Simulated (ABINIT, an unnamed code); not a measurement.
# Elastic energy and volume change of an undersized point defect in lead telluride, with isotropic and cubic elasticity

## Problem

Lead telluride, TePb in the rock-salt structure, is a thermoelectric material whose properties are set by impurities. An impurity too small for its site pulls the surrounding lattice inward. The strain costs energy, which works against dissolving the impurity, and it changes the volume of the crystal.

Let the defect be a region of volume Ω that, cut free, would have a linear strain δ in every direction. It has the elastic constants of the host. The misfit is a chosen value and stands for no particular impurity. The elastic constants are computed for 0 K; the starting structure for one or more of the runs came from the Crystallography Open Database.

| quantity | symbol | value | unit | origin |
| --- | --- | --- | --- | --- |
| elastic constant C₁₁ | C_11 | 136.9 | GPa | computed [1] |
| elastic constant C₁₂ | C_12 | 5.310 | GPa | computed [1] |
| elastic constant C₄₄ | C_44 | 15.70 | GPa | computed [1] |
| volume assigned to the defect: the mean volume per atom | Ω | 32.49 | Å³ | from the cell |
| linear misfit of that volume | δ | −0.07 | – | chosen condition |
| temperature | T | 600 | K | chosen condition |
| distance from the defect | r | 10 | Å | chosen condition |

[1] Computed: ABINIT 10.8.3, DFT LDA, scalar-relativistic, plane waves, PseudoDojo norm-conserving pseudopotentials.

Constants: 160.22 GPa per eV/Å³; k_B = 8.6173×10⁻⁵ eV/K.

1. Find the bulk modulus, two isotropic averages of the shear modulus, and the Zener ratio.
2. Derive the strain energy and evaluate it for an isotropic host with each shear modulus.
3. Find the volume change of a finite crystal and the displacement at distance r in an infinite one.
4. By what factor does the strain energy lower the solubility at temperature T?
5. How does the energy depend on direction in the cubic crystal, and how far off is the isotropic estimate for a sphere?

## Solution

### Isotropic moduli of a cubic crystal

The bulk modulus of a cubic crystal is unambiguous:

K = (C₁₁ + 2C₁₂)/3 = (136.9 + 2 × 5.310)/3 = 49.17 GPa

The shear modulus is not. The Voigt average assumes uniform strain, the Reuss average uniform stress:

G_V = (C₁₁ − C₁₂ + 3C₄₄)/5 = (136.9 − 5.310 + 3 × 15.70)/5 = 35.74 GPa

G_R = 5(C₁₁ − C₁₂)C₄₄ / [4C₄₄ + 3(C₁₁ − C₁₂)] = 10330/457.6 = 22.58 GPa

The Zener ratio, which is 1 for an isotropic solid, is

A = 2C₄₄/(C₁₁ − C₁₂) = 2 × 15.70/131.6 = 0.239

The crystal is far from isotropic.

### Strain energy of the misfitting region

Let θ(r) be 1 inside the region and 0 outside, and let I be the unit tensor. In linear elasticity only the strain in excess of the stress-free strain costs energy:

E = ½ ∫ Cᵢⱼₖₗ (εᵢⱼ − δθIᵢⱼ)(εₖₗ − δθIₖₗ) d³r

In a cubic crystal, CᵢⱼₖₗIₖₗ = 3KIᵢⱼ. For a Fourier component with wave vector q = qn, force balance gives the displacement

u(q) = −3iKδ Γ(n)·n θ(q)/q

where Γ(n) is the inverse of the matrix Dᵢₖ(n) = Cᵢⱼₖₗnⱼnₗ. Inserting this in the energy leaves

E = ½ ∫ B(n) |θ(q)|² d³q/(2π)³

B(n) = 9Kδ² − (3Kδ)² n·Γ(n)·n

In an isotropic medium n·Γ·n = 1/(K + 4G/3) for every direction. B is then a constant, the integral of |θ|² gives Ω, and the shape of the region drops out:

E = 6KGδ²Ω/(K + 4G/3)

With 1 eV/Å³ = 160.22 GPa, the Voigt modulus gives

E_V = 6 × 49.17 × 35.74 × (−0.07)² × 32.49 / (96.82 × 160.22) = 0.108 eV

where 96.82 GPa is K + 4G_V/3. The Reuss modulus, with K + 4G_R/3 = 79.28 GPa, gives

E_R = 6 × 49.17 × 22.58 × (−0.07)² × 32.49 / (79.28 × 160.22) = 0.0835 eV

### Volume change and displacement

A finite crystal with free surfaces changes its volume by the full stress-free amount:

ΔV = 3δΩ = 3 × (−0.07) × 32.49 = −6.82 Å³

In an infinite isotropic medium the surface of the region sweeps out only the share K/(K + 4G/3) of this, here about half. The rest appears when free surfaces relax. Outside the region the same volume is displaced through every sphere, so u falls as 1/r²:

u(r) = ΔV K / [(K + 4G_V/3) 4πr²]

u(10 Å) = −6.82 × 49.17 / (96.82 × 1257) = −0.0028 Å

The minus sign means displacement towards the defect.

### Effect on solubility

In a dilute solution the strain energy enters as a Boltzmann factor:

f = exp(−E_V/k_BT) = exp[−0.108/(8.6173×10⁻⁵ × 600)] = 0.124

Bonding and charge terms contribute further factors, which can outweigh this one.

### Directional energy in the cubic crystal

For a thin plate normal to n, θ(q) is concentrated along n, and E = ½B(n)Ω. Along the three symmetry directions n·Γ·n is the reciprocal of a longitudinal modulus M:

E(n) = (9/2) Kδ²Ω (1 − K/M)

- [100]: M = C₁₁
- [110]: M = (C₁₁ + C₁₂ + 2C₄₄)/2
- [111]: M = (C₁₁ + 2C₁₂ + 4C₄₄)/3

For [100], for example,

E = 4.5 × 49.17 × (−0.07)² × 32.49 × (1 − 49.17/136.9)/160.22 = 0.141 eV

Energy for a thin plate normal to n, ½B(n)Ω, along three directions (from the longitudinal moduli along these directions):

| n | E (eV) |
| --- | --- |
| [100] | 0.141 |
| [110] | 0.0953 |
| [111] | 0.0657 |

The soft direction is ⟨111⟩: a plate normal to it relaxes most along its normal and keeps the least energy.

### Sphere in the cubic crystal

For a sphere |θ(q)|² has no preferred direction, so E = ½Ω⟨B(n)⟩, averaged over all directions. For any n the cubic matrix can be inverted in closed form:

n·Γ·n = S/[1 + (C₁₂ + C₄₄)S]

S = Σᵢ nᵢ²/[C₄₄ + (C₁₁ − C₁₂ − 2C₄₄)nᵢ²]

The average can be repeated on a grid uniform in the cosine of the polar angle and in the azimuth, refined until the third figure is steady. It is the reference below.

| quantity | estimate | reference | unit | estimate less reference |
| --- | --- | --- | --- | --- |
| energy with the Voigt modulus | 0.108 | 0.0924 (a) | eV | +0.0156 (+16.9 %) |
| energy with the Reuss modulus | 0.0835 | 0.0924 (a) | eV | −0.0089 (−9.6 %) |

(a) Numerical average of B(n) over all directions with the cubic constants.

Both sides use the same constants and misfit, so the differences come entirely from replacing the cubic crystal by an isotropic one. Relative to the Voigt estimate, anisotropy lowers the energy by 0.0156 eV; relative to the Reuss estimate, it raises it by 0.0089 eV.

The sign of the Voigt error is necessary. The directional average of n·D·n is K + 4G_V/3. Since n·Γ·n is never less than 1/(n·D·n), and the mean of a reciprocal is never less than the reciprocal of the mean, E_V is an upper bound for the sphere. At 600 K, using the cubic energy instead would raise the solubility factor by about a third.

### Range of validity

**Size of the defect.** At the scale of one atom the continuum is a rough guide, and the defect's own stiffness can matter more than the anisotropy. For a sphere of bulk modulus K′ in an isotropic host, with actual strain ε inside,

E(ε) = (9/2)K′(ε − δ)²Ω + 6Gε²Ω

The minimum is 6K′Gδ²Ω/(K′ + 4G/3). A rigid defect would therefore cost about twice E_V, and a very soft one almost nothing. An undersized ion may also move off the centre of its site, a plausible event in this host with its soft transverse optical mode. Atomistic relaxation must then replace the formula. For large coherent inclusions the continuum is sounder, until misfit dislocations relieve the strain.

**Misfit.** The energy grows as δ² only while the response is linear. At 7 % the quadratic term omitted from the volume change is already about 7 % of the linear one, and anharmonic forces enter at a similar order.

**Temperature.** Heating normally softens the lattice, and LDA commonly makes solids too stiff. Both suggest that the energies are somewhat high for this misfit at 600 K. If all elastic constants scale together, the energy scales with them.

**Concentration.** The defects must be far apart compared with their size. At higher concentrations their strain fields interact, and the energy per defect depends on their arrangement.

Measured cost of this study's runs, whether or not they are used above (LDA, TePb, 2 atoms, k-mesh 6×6×6), on shared hosts:

| program | run | cutoff | hardware | runs | wall time |
| --- | --- | --- | --- | --- | --- |
| unnamed code | elastic constants | 1142.9 eV | 8 threads of Arm Neoverse V2 | 1 | 7.6 s |

Each time is that of one step. Some steps read the files of earlier runs, which need not all be listed here.
